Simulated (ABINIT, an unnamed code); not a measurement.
# Do two plane-wave codes agree on GaP (F-43m)?, part 2 of 2

Aim: repeat a many-body step on GaP (F-43m) in a second program.

ABINIT 10.8.3.22 (patched build) and the unnamed code; PBE and many-body steps on it, plane waves. Known limits of the many-body steps: not at the basis limit; exchange with frozen shells missing; no spin-orbit coupling; coarse k mesh.

So far. Step 3 (Screening, 4×4×4 mesh, 46 bands, screening to 114.3 eV): Local fields lower ε∞ by 8 %. On a Γ-centred mesh this coarse the value itself is usually too large, while a short band sum pulls it down. Step 4 (ABINIT, norm-conserving, Godby-Needs plasmon pole): The gap on the mesh goes from 1.65 eV to 2.02 eV, a correction of +0.36 eV.

## 6. ABINIT, norm-conserving, contour deformation

This step: G0W0 on PBE, plane waves, norm-conserving pseudopotentials.

The input, run.abi:

```
acell 3*1.0 Angstrom
rprim 
  0.000000000000 2.725250000000 2.725250000000
  2.725250000000 0.000000000000 2.725250000000
  2.725250000000 2.725250000000 0.000000000000
ntypat 2
znucl 31 15
natom 2
typat 1 2
xred 
  0.000000000000 0.000000000000 0.000000000000
  0.250000000000 0.250000000000 0.250000000000
pp_dirpath "pseudos"
pseudos "Ga.upf, P.upf"
ecut 36
ngkpt 4 4 4
nshiftk 1
shiftk 0 0 0
kptopt 1
chksymbreak 0
istwfk *1
occopt 1
irdwfk 1
optdriver 4
nband 46
gwcalctyp 2
ecutsigx 36
symsigma 1
nkptgw 2
kptgw 
  0.0000000000 0.0000000000 0.0000000000
  0.5000000000 0.5000000000 0.0000000000
bdgw 
  7 13
  8 11
ecuteps 4.2
irdscr 1
indata_prefix "in"
outdata_prefix "out"
tmpdata_prefix "tmp"
```

Command:

```console
abinit run.abi > log
```

Numbers of over 12 decimals in the logs are rounded to 6 here.

Log:

```text
.Version 10.8.3.22 of ABINIT. v10.8.2 released Aug 2026.

 Symmetries : space group F-4 3 m (#216); Bravais cF (face-center cubic)
[... echo of the input left out ...]
== DATASET  1 ==================================================================
-   mpi_nproc: 1, omp_nthreads: -1 (-1 if OMP is not activated)

--- !DatasetInfo
iteration_state: {dtset: 1, }
dimensions: {natom: 2, nkpt: 8, mband: 46, nsppol: 1, nspinor: 1, nspden: 1, mpw: 2832, }
cutoff_energies: {ecut:  36.0, pawecutdg:  -1.0, }
electrons: {nelect:   1.80000000E+01, charge:   0.00000000E+00, occopt:   1.00000000E+00, tsmear:   1.00000000E-02, }

 SIGMA: Calculation of the GW corrections

 Based on a program developped by R.W. Godby, V. Olevano, G. Onida, and L. Reining.
 Incorporated in ABINIT by V. Olevano, G.-M. Rignanese, and M. Torrent.
.Using double precision arithmetic ; gwpc =  8

[... cell and pseudopotentials left out ...]
--------------------------------------------------------------------------------

 ==== K-mesh for the wavefunctions ====
 Number of points in the irreducible wedge :     8
[... list of points left out ...]
 Together with 24 symmetry operations and time-reversal symmetry
 yields    64 points in the full Brillouin Zone.

 ==== Q-mesh for screening function ====
 Number of points in the irreducible wedge :     8
[... list of points left out ...]
 Together with 24 symmetry operations and time-reversal symmetry
 yields    64 points in the full Brillouin Zone.

 vcoul_init : cutoff-mode = AUXILIARY_FUNCTION
 q-points for optical limit:   1
     1)      0.000010    0.000020    0.000030
 setmesh: FFT mesh size selected  =    40x   40x   40
          total number of points  =        64000

 Number of electrons calculated from density =   18.0000; Expected =   18.0000
[...]
number of omega for Sigma on real axis              0
 max omega for Sigma on real axis  [eV]           0.00
 zcut for avoiding poles [eV]                     0.10

 EPSILON^-1 parameters (SCR file):
 dimension of the eps^-1 matrix on file            113
 dimension of the eps^-1 matrix used               113
 number of plane-waves for wavefunctions          2741
 number of bands                                    46
 number of q-points in IBZ                           8
 number of frequencies                              24
 number of real frequencies                         16
 number of imag frequencies                          8

 matrix elements of self-energy operator (all in [eV])

 Perturbative Calculation

--- !SelfEnergy_ee
iteration_state: {dtset: 1, }
kpoint     : [   0.000,    0.000,    0.000, ]
spin       : 1
KS_gap     :    1.817
QP_gap     :    2.325
Delta_QP_KS:    0.508
data: !SigmaeeData |
     Band     E0 <VxcDFT>   SigX SigC(E0)      Z dSigC/dE  Sig(E)    E-E0       E
        7   4.357 -12.838 -14.651   1.633   0.764  -0.309 -12.976  -0.138   4.220
        7   0.000   0.000   0.000   0.000   0.000   0.000   0.000   0.000   0.000
        8   4.357 -12.838 -14.651   1.633   0.764  -0.309 -12.976  -0.138   4.220
[...]
--- !SelfEnergy_ee
iteration_state: {dtset: 1, }
kpoint     : [   0.500,    0.500,    0.000, ]
spin       : 1
KS_gap     :    4.335
QP_gap     :    5.057
Delta_QP_KS:    0.721
data: !SigmaeeData |
     Band     E0 <VxcDFT>   SigX SigC(E0)      Z dSigC/dE  Sig(E)    E-E0       E
[...]
11   6.179 -10.511  -6.390  -3.643   0.784  -0.276 -10.136   0.375   6.554
       11   0.000   0.000   0.000   0.000   0.000   0.000   0.000   0.000   0.000

== END DATASET(S) ==============================================================
================================================================================

 -outvars: echo values of variables after computation  --------
           etotal      0.0000000000E+00
            nband          46
             nkpt           8
          spgroup         216
 [... the other variables as echoed above ...]

 Calculation completed.
```

This step gave:

```yaml
g0w0_gap_on_the_points_computed: 2.026 eV
starting_gap_on_the_mesh: 1.653 eV
k_of_the_valence_top: 0, 0, 0
k_of_the_conduction_bottom: 0.5, 0.5, 0
z_at_the_valence_top: 0.764
z_at_the_conduction_bottom: 0.792
least_direct_g0w0_gap_on_the_computed_points: 2.324 eV
```

Against G0W0 in ABINIT (4×4×4 mesh, 46 bands, screening to 114.3 eV, Godby-Needs plasmon pole), the gap moves by +0.011 eV.

## 7. The unnamed code, norm-conserving, Godby-Needs plasmon pole

This step: unnamed code; G0W0 on PBE, plane waves, norm-conserving pseudopotentials.

G0W0 replaces the xc potential by the self-energy, built once from these orbitals. Only a window of levels is corrected, while the sums run over the empty bands that the input names.

The input, input.yaml:

```yaml
crystal:
  lattice:
    - [0.0, 2.72525, 2.72525]
    - [2.72525, 0.0, 2.72525]
    - [2.72525, 2.72525, 0.0]
  atoms:
    - { symbol: Ga, position: [0.0, 0.0, 0.0] }
    - { symbol: P, position: [0.25, 0.25, 0.25] }
kpoints:
  mp_grid: { grid: [4, 4, 4] }
hamiltonian:
  xc: pbe
  pseudopotentials: { kind: nc, accuracy: standard }
scf:
  occupations: { method: fixed }
gw:
  n_empty_bands: 37
  ecut_chi: 114.29
  qp_bands: [v2, c2]
  qp_kpoints: [[0.0, 0.0, 0.0], [0.5, 0.5, 0.0]]
  screening: { model: godby_needs }
  pair_densities: pseudo
  plasmon_pole_fit_frequency: 24.761
basis:
  ecutwfc: 979.61
```

Command:

```console
dft run input.yaml --threads 1 --pin off --max-ram 1382MiB --backend cpu --events-out ev --progress --plain --runs-dir out
```

Log:

```text
Warning: basis.ecutwfc = 979.61 eV is below the records' recommended 1088.45545 eV, and the density's cutoff is lower with it unless basis.ecutrho_ratio is high enough to keep the records' density cutoff: compare with a run at a higher cutoff
Engine: dft, aarch64-unknown-linux-gnu
Pseudopotentials: kind: nc
Pseudopotential: Ga, nc, valence charge 13, recommended cutoff 1088.45545 eV (normal), Ga.nc.paw (PseudoDojo's, or run here from an input of PseudoDojo's; its table is named by hamiltonian.pseudopotentials.accuracy)
Pseudopotential: P, nc, valence charge 5, recommended cutoff 598.650497 eV (normal), P.nc.paw (PseudoDojo's, or run here from an input of PseudoDojo's; its table is named by hamiltonian.pseudopotentials.accuracy)
Functional definition: PBE
  parameter kappa = 0.804
  parameter beta = 0.066725
  exchange = pbe_x(kappa = kappa, mu = beta*pi^2/3)
  correlation = pbe_c(beta = beta)
Crystal: 2 atoms, lattice volume = 40.481 Å³
Basis set: ecut = 979.61 eV, 2741 PW (Γ)
Bands: 13, of which v1, the nominal top of the filled ones, is band 9 counted from 1 (8 counted from 0)
Symmetry: 24 space group operations
Space group: F-43m (ITA 216), of the structure as read, at distance tolerance 3.4e-5 Å
k-points: 8 of 64 (time reversal used)
Non-local potential: Ga, projectors of the file, l = 0: 2, l = 1: 2, l = 2: 2
Non-local potential: P, projectors of the file, l = 0: 2, l = 1: 2, l = 2: 2
Initial density: superposition of atomic densities (chi_scale 0.1, normalization cell, long waves kept (reshape's long-wave potential 0.00 eV rms))
Initial wavefunctions: pseudopotential atomic-orbital guess
Functional: x = pbe(κ = 0.804, μ = 0.219515), c = pbe(β = 0.066725)
SCF iter   1: F=—  HF=-2270.217422 eV  |F-HF|=—  |Δ(HF+E_count)|=         —  Δρ=3.99e-2  dr2=7.26e-1  ethr=3.10e-3  ⟨swp⟩=5.1  Hψ=555  notcnv=0  defer=10
preconditioner: auto → none  [insulator: Δε(μ)=1.921 eV  Ē_g=15.296 eV  n_scr=14 (ndim 8)  ℏωp=24.8 eV  f_vac=0.000  ε∞_Penn≈3.6]
SCF iter   2: F=—  HF=-2270.060762 eV  |F-HF|=—  |Δ(HF+E_count)|=   1.57e-1  Δρ=1.80e-2  dr2=9.21e-2  ethr=3.10e-3  ⟨swp⟩=2.9  Hψ=210  notcnv=0  defer=12
SCF iter   3: F=—  HF=-2270.055257 eV  |F-HF|=—  |Δ(HF+E_count)|=   5.50e-3  Δρ=5.62e-3  dr2=1.00e-2  ethr=5.12e-4  ⟨swp⟩=2.0  Hψ=124  notcnv=0  defer=12
SCF iter   4: F=—  HF=-2270.055233 eV  |F-HF|=—  |Δ(HF+E_count)|=   2.47e-5  Δρ=7.80e-4  dr2=1.14e-4  ethr=5.57e-5  ⟨swp⟩=2.0  Hψ=151  notcnv=0  defer=12
SCF iter   5: F=—  HF=-2270.055329 eV  |F-HF|=—  |Δ(HF+E_count)|=   9.67e-5  Δρ=1.32e-4  dr2=2.99e-6  ethr=6.32e-7  ⟨swp⟩=3.0  Hψ=190  notcnv=0  defer=12
SCF iter   6: F=—  HF=-2270.055332 eV  |F-HF|=—  |Δ(HF+E_count)|=   2.29e-6  Δρ=6.78e-5  dr2=7.92e-7  ethr=1.66e-8  ⟨swp⟩=2.0  Hψ=176  notcnv=0  defer=2
SCF iter   7: F=-2270.055331 eV  HF=-2270.055331 eV  |F-HF|=3.97e-9  |Δ(HF+E_count)|=   2.51e-7  Δρ=1.88e-5  dr2=5.64e-8  ethr=5.56e-10  ⟨swp⟩=4.1  Hψ=564  notcnv=0
SCF 1 converged in 7 iterations: F = -2270.055331 eV  dr2 = 5.64e-8
NSCF: frozen V_eff on 8 k-points
G₀W₀ screening: q 1/8
[... further progress lines ...]
NSCF: frozen V_eff on 1 k-points
SCF converged after 7 iterations
Free energy (F): -2270.055331 eV
Harris-Foulkes:  -2270.055331 eV  (|F-HF|=3.97e-9)
Internal energy: -2270.055331 eV  (E = F + TS)
E sigma→0 (E₀):  -2270.055331 eV
Fermi energy:    7.659062 eV
--- Per-component energies (eV) ---
  E_band       = -48.673212
  E_kinetic    = 1776.016006
  E_local      = -1806.045745  (includes V_loc(G=0)·N_el)
  E_nonlocal   = -1012.113145
  E_hartree    = 711.083732
  E_xc         = -626.351236
  E_vxc        = -428.705567  (∫ρ·V_xc dr)
  E_ewald      = -1312.644944
  E_smearing   = -0.000000  (= −TS)
  E_closure    = 0.000000  (closes the sum)
  Σ components = -2270.055331   (vs F -2270.055331, Δ=0.00e0)
--- Band table (eV; the first three rows and the last of 8) ---
  k-point 0: bands = [... 5 lower, -4.8419, 7.6591, 7.6591, 7.6591, 9.4681, 11.5203, 11.5203, 11.5203]
  k-point 1: bands = [... 5 lower, -4.0663, 3.7713, 6.9931, 6.9931, 9.7957, 12.3772, 12.3772, 14.0001]
  k-point 2: bands = [... 5 lower, -2.7732, 1.0077, 6.5362, 6.5362, 9.3122, 12.3504, 12.3504, 15.9323]
  k-point 7: bands = [... 5 lower, -1.7764, 1.0890, 4.0725, 4.2250, 12.3496, 12.5092, 13.7369, 13.7937]
--- G₀W₀: ω_p = 24.7610 eV, 64 q-points, 37 empty bands' worth ---
  eigenvalues of the whole cell's RPA ε∞ on this k-mesh (on a slab, of 1 + 4πα/V) = 18.1781, 18.1781, 18.1781; static W/v taken at q = 0 is 0.055011
  GN-PPA: 150296/820347 pairs with Re ω̃² < 0 across q-mesh
  bands read: the sum over 46 bands ends inside a degenerate multiplet in 5 slots, whose members it reads at an even weight; the widest, k=0: bands 45 to 47 (counted from 1) at 2/3 each
    ik  band        ε_KS         Σx   Σc(E_QP)       V_xc       Z   E_QP_lin       E_QP  E_QP is
     0     8      7.6591   -14.7594     1.7249   -12.8276  0.7774     7.4518     7.4522  root
     0     9      7.6591   -14.7594     1.7249   -12.8276  0.7774     7.4518     7.4522  root
     0    10      9.4681    -7.9114    -4.0854   -12.3127  0.7858     9.7846     9.7840  root
     0    11     11.5203    -6.7857    -3.8953   -10.8647  0.7909    11.7042    11.7038  root
     6     8      4.9658   -14.7850     2.6907   -11.4997  0.7681     4.3686     4.3712  root
     6     9      4.9658   -14.7850     2.6907   -11.4997  0.7681     4.3686     4.3712  root
     6    10      9.2897    -5.5153    -3.6899    -9.3628  0.8049     9.4474     9.4472  root
     6    11      9.4642    -6.3942    -3.8010   -10.5087  0.7971     9.7783     9.7776  root
```

The job ended after 10 s (1 thread; peak memory 0.28 GiB).

The column dr2 measures how far the density is from self-consistency, as an energy; F and HF (Harris–Foulkes) agree once it is small.

Numbers from this step:

```
G0W0 gap on the points computed : 1.995 eV
starting gap on the mesh        : 1.631 eV
Z at the valence top            : 0.7774
Z at the conduction bottom      : 0.8049
k of the valence top            : 0, 0, 0
k of the conduction bottom      : 0, -0.5, -0.5
gap by the linearised equation  : 1.996 eV
```

Against G0W0 in ABINIT (4×4×4 mesh, 46 bands, screening to 114.3 eV, Godby-Needs plasmon pole), the gap moves by −0.020 eV.

## 8. The unnamed code, PAW, contour deformation

This step: G0W0 on PBE, plane waves, PAW.

input.yaml, the sections that differ from step 7:

```yaml
hamiltonian:
  xc: pbe
gw:
  n_empty_bands: 37
  ecut_chi: 114.29
  qp_bands: [v2, c2]
  qp_kpoints: [[0.0, 0.0, 0.0], [0.5, 0.5, 0.0]]
  screening: { model: contour_deformation }
# crystal, kpoints, scf: as in step 7
# basis: removed
```

Log:

```text
[...]
Crystal: 2 atoms, lattice volume = 40.481 Å³
Basis set: ecut = 420 eV, 749 PW (Γ)
Bands: 13, of which v1, the nominal top of the filled ones, is band 9 counted from 1 (8 counted from 0)
Symmetry: 24 space group operations
[...]
k-points: 8 of 64 (time reversal used)
[...]
SCF iter   1: F=—  HF=-4539.409009 eV  |F-HF|=—  |Δ(HF+E_count)|=         —  Δρ=1.83e-3  dr2=8.23e-4  ethr=1.77e-3  ⟨swp⟩=5.0  Hψ=552  notcnv=0  defer=13
[...]
SCF iter   6: F=-4539.408063 eV  HF=-4539.408063 eV  |F-HF|=4.39e-9  |Δ(HF+E_count)|=   8.71e-8  Δρ=9.97e-6  dr2=1.94e-8  ethr=5.56e-10  ⟨swp⟩=6.4  Hψ=528  notcnv=0
SCF 1 converged in 6 iterations: F = -4539.408063 eV  dr2 = 1.94e-8
[...]
NSCF: frozen V_eff on 8 k-points
G₀W₀ screening: q 1/8
[... further progress lines ...]
[...]
SCF converged after 6 iterations
Free energy (F): -4539.408063 eV
[...]
Internal energy: -4539.408063 eV  (E = F + TS)
E sigma→0 (E₀):  -4539.408063 eV
Fermi energy:    7.131628 eV
[...]
--- Band table (eV; the first three rows and the last of 8) ---
  k-point 0: bands = [... 5 lower, -5.3690, 7.1316, 7.1316, 7.1316, 8.9509, 10.9864, 10.9864, 10.9864]
  k-point 1: bands = [... 5 lower, -4.5925, 3.2440, 6.4645, 6.4645, 9.2706, 11.8439, 11.8439, 13.4732]
  k-point 2: bands = [... 5 lower, -3.2973, 0.4779, 6.0070, 6.0070, 8.7872, 11.8176, 11.8176, 15.3976]
  k-point 7: bands = [... 5 lower, -2.2986, 0.5580, 3.5434, 3.6948, 11.8190, 11.9815, 13.2063, 13.2586]
--- G₀W₀: contour deformation, 6 samples at zero and on the imaginary axis and 2 off it, 64 q-points, 37 empty bands' worth ---
[...]
0     8      7.1316   -17.4010     1.8049   -15.3972  0.7656     6.9323     6.9327  root
     0     9      7.1316   -17.4010     1.8049   -15.3972  0.7656     6.9323     6.9327  root
     0    10      8.9509   -10.4869    -4.0511   -15.2509  0.7758     9.6707     9.6638  root
     0    11     10.9864    -7.3573    -4.1275   -12.0189  0.7740    11.5258    11.5204  root
     6     8      4.4358   -16.1292     2.6279   -13.1582  0.7424     4.0908     4.0928  root
     6     9      4.4358   -16.1292     2.6279   -13.1582  0.7424     4.0908     4.0928  root
     6    10      8.7605    -6.7647    -3.6579   -10.5714  0.7918     8.9095     8.9092  root
     6    11      8.9346    -7.7768    -3.7141   -11.8723  0.7846     9.3177     9.3160  root
```

It took 5.1 s on 1 thread; peak memory 0.27 GiB.

This step gave:

| Quantity | Value |
| --- | --- |
| G0W0 gap on the points computed | 1.977 eV |
| starting gap on the mesh | 1.629 eV |
| Z at the valence top | 0.7656 |
| Z at the conduction bottom | 0.7918 |
| k of the valence top | 0, 0, 0 |
| k of the conduction bottom | 0, -0.5, -0.5 |
| gap by the linearised equation | 1.977 eV |

Against G0W0 in ABINIT (4×4×4 mesh, 46 bands, screening to 114.3 eV, contour deformation), the gap moves by −0.049 eV.

## 9. The unnamed code, norm-conserving, contour deformation

This step: G0W0 on PBE, plane waves, norm-conserving pseudopotentials.

input.yaml, as its differences from that of step 8:

```diff
@@ -12,2 +12,3 @@
   xc: pbe
+  pseudopotentials: { kind: nc, accuracy: standard }
 scf:
@@ -20 +21,4 @@
   screening: { model: contour_deformation }
+  pair_densities: pseudo
+basis:
+  ecutwfc: 979.61
```

Log:

```text
[...]
Crystal: 2 atoms, lattice volume = 40.481 Å³
Basis set: ecut = 979.61 eV, 2741 PW (Γ)
Bands: 13, of which v1, the nominal top of the filled ones, is band 9 counted from 1 (8 counted from 0)
Symmetry: 24 space group operations
[...]
k-points: 8 of 64 (time reversal used)
[...]
0    10      9.4681    -7.9114    -4.0840   -12.3127  0.7736     9.7866     9.7854  root
     0    11     11.5203    -6.7857    -3.8840   -10.8647  0.7735    11.7161    11.7153  root
     6     8      4.9658   -14.7850     2.7534   -11.4997  0.7414     4.4284     4.4339  root
     6     9      4.9658   -14.7850     2.7534   -11.4997  0.7414     4.4284     4.4339  root
     6    10      9.2897    -5.5153    -3.6590    -9.3628  0.7923     9.4785     9.4781  root
     6    11      9.4642    -6.3942    -3.7904   -10.5087  0.7843     9.7895     9.7882  root
[key lines of the parts left out:]
SCF converged after 7 iterations
Free energy (F): -2270.055331 eV
Fermi energy:    7.659062 eV
```

Elapsed: 11 s, on 1 thread; peak memory 0.27 GiB.

This step gave:

```
G0W0 gap on the points computed : 2.012 eV
starting gap on the mesh        : 1.631 eV
k of the valence top            : 0, 0, 0
k of the conduction bottom      : 0, -0.5, -0.5
gap by the linearised equation  : 2.013 eV
```

Against G0W0 in ABINIT (4×4×4 mesh, 46 bands, screening to 114.3 eV, contour deformation), the gap moves by −0.014 eV.

## 10. Side by side

Times are wall times on the hardware named with each run, good to a factor of about two.

```
                                              run   mesh  bands  screening cutoff (eV)  DFT gap (eV)  gap on the mesh (eV)  direct (eV)  ε∞ used   time
ABINIT, norm-conserving, Godby-Needs plasmon pole  4×4×4     46                  114.3         1.653                 2.015        2.366    17.98      -
     ABINIT, norm-conserving, contour deformation  4×4×4     46                  114.3         1.653                 2.026        2.324    18.11      -
unnamed code, norm-conserving, Godby-Needs plasmon pole  4×4×4     46                 114.29         1.631                 1.995            -    18.18   10 s
                unnamed, PAW, contour deformation  4×4×4     46                 114.29         1.629                 1.977            -    18.05  5.1 s
    unnamed, norm-conserving, contour deformation  4×4×4     46                 114.29         1.631                 2.012            -    18.18   11 s
```

## 11. Results

| Property | Result |
| --- | --- |
| ABINIT, norm-conserving, Godby-Needs plasmon pole | 2.015 eV |
| ABINIT, norm-conserving, contour deformation | 2.026 eV |
| unnamed code, norm-conserving, Godby-Needs plasmon pole | 1.995 eV |
| unnamed code, PAW, contour deformation | 1.977 eV |
| unnamed code, norm-conserving, contour deformation | 2.012 eV |
| known limits | not at the basis limit; exchange with frozen shells missing; no spin-orbit coupling; coarse k mesh |

**Reading.** The unnamed code, norm-conserving, Godby-Needs plasmon pole lies −0.020 eV from ABINIT, norm-conserving, Godby-Needs plasmon pole; the starts differ by −0.022 eV and the shifts by +0.002 eV. The unnamed code, PAW, contour deformation lies −0.049 eV from ABINIT, norm-conserving, contour deformation; the starts differ by −0.024 eV and the shifts by −0.026 eV. The unnamed code, norm-conserving, contour deformation lies −0.014 eV from ABINIT, norm-conserving, contour deformation; the starts differ by −0.022 eV and the shifts by +0.008 eV. Rows with PAW differ in potentials and in the treatment of core-valence exchange; only pairs with norm-conserving files and the same frequency model test the programs themselves. The unnamed code builds its density on the GW mesh itself and its time holds the whole chain; ABINIT read a density from a denser mesh. Bands and cutoff are finite, so the gap is not at the basis limit. The miss can reach some tenths of an eV and take either sign; the mesh is an error of its own. In the G0W0 runs levels were corrected at 2 k points alone, so a gap called «on the mesh» is the least over those, and an edge elsewhere would be missed. A denser mesh or path gives a starting gap of 1.59 eV: the GW mesh misses a band edge, so its gaps are not the fundamental one. The 4×4×4 mesh is coarse for this cell (its supercell is 15 Å along the shortest edge). The RPA ε∞ on it, from the PBE start, is 18.18; such meshes misread the long-range screening, most where the gap is narrow. The norm-conserving file of at least one element keeps a d shell over frozen s and p shells of the same row. Exchange with those shells is missing from the self-energy, an error of 0.3 to 0.9 eV in cases checked, whose sign depends on which edge lies on those atoms. The many-body steps are scalar-relativistic: spin-orbit coupling is not in them.

[Paths, hosts, dates, memory and timing lines, banners, echoed tables and standing remarks are left out of the program output.]

[Logs are printed without paths, hosts, clocks, repeated set-up lines and the standing remarks that a program may print on its own settings, such as how far it seeks lower states.]

[Runs of the session that timed out or met a known fault of the program may be left out.]

[Hosts, paths, dates, database ids (printed as entryN), source tags and the programs' standing remarks are cut or masked in the printed files.]

[G0W0 gaps are taken among the corrected bands and points alone; a level outside them can change the order at an edge.]

[Where the unnamed code stands beside ABINIT at settings called matched, ABINIT's density can come from a denser mesh and the files from another edition; pairs whose starting gaps differed by over 0.03 eV were left out, so agreement reads better than it is.]
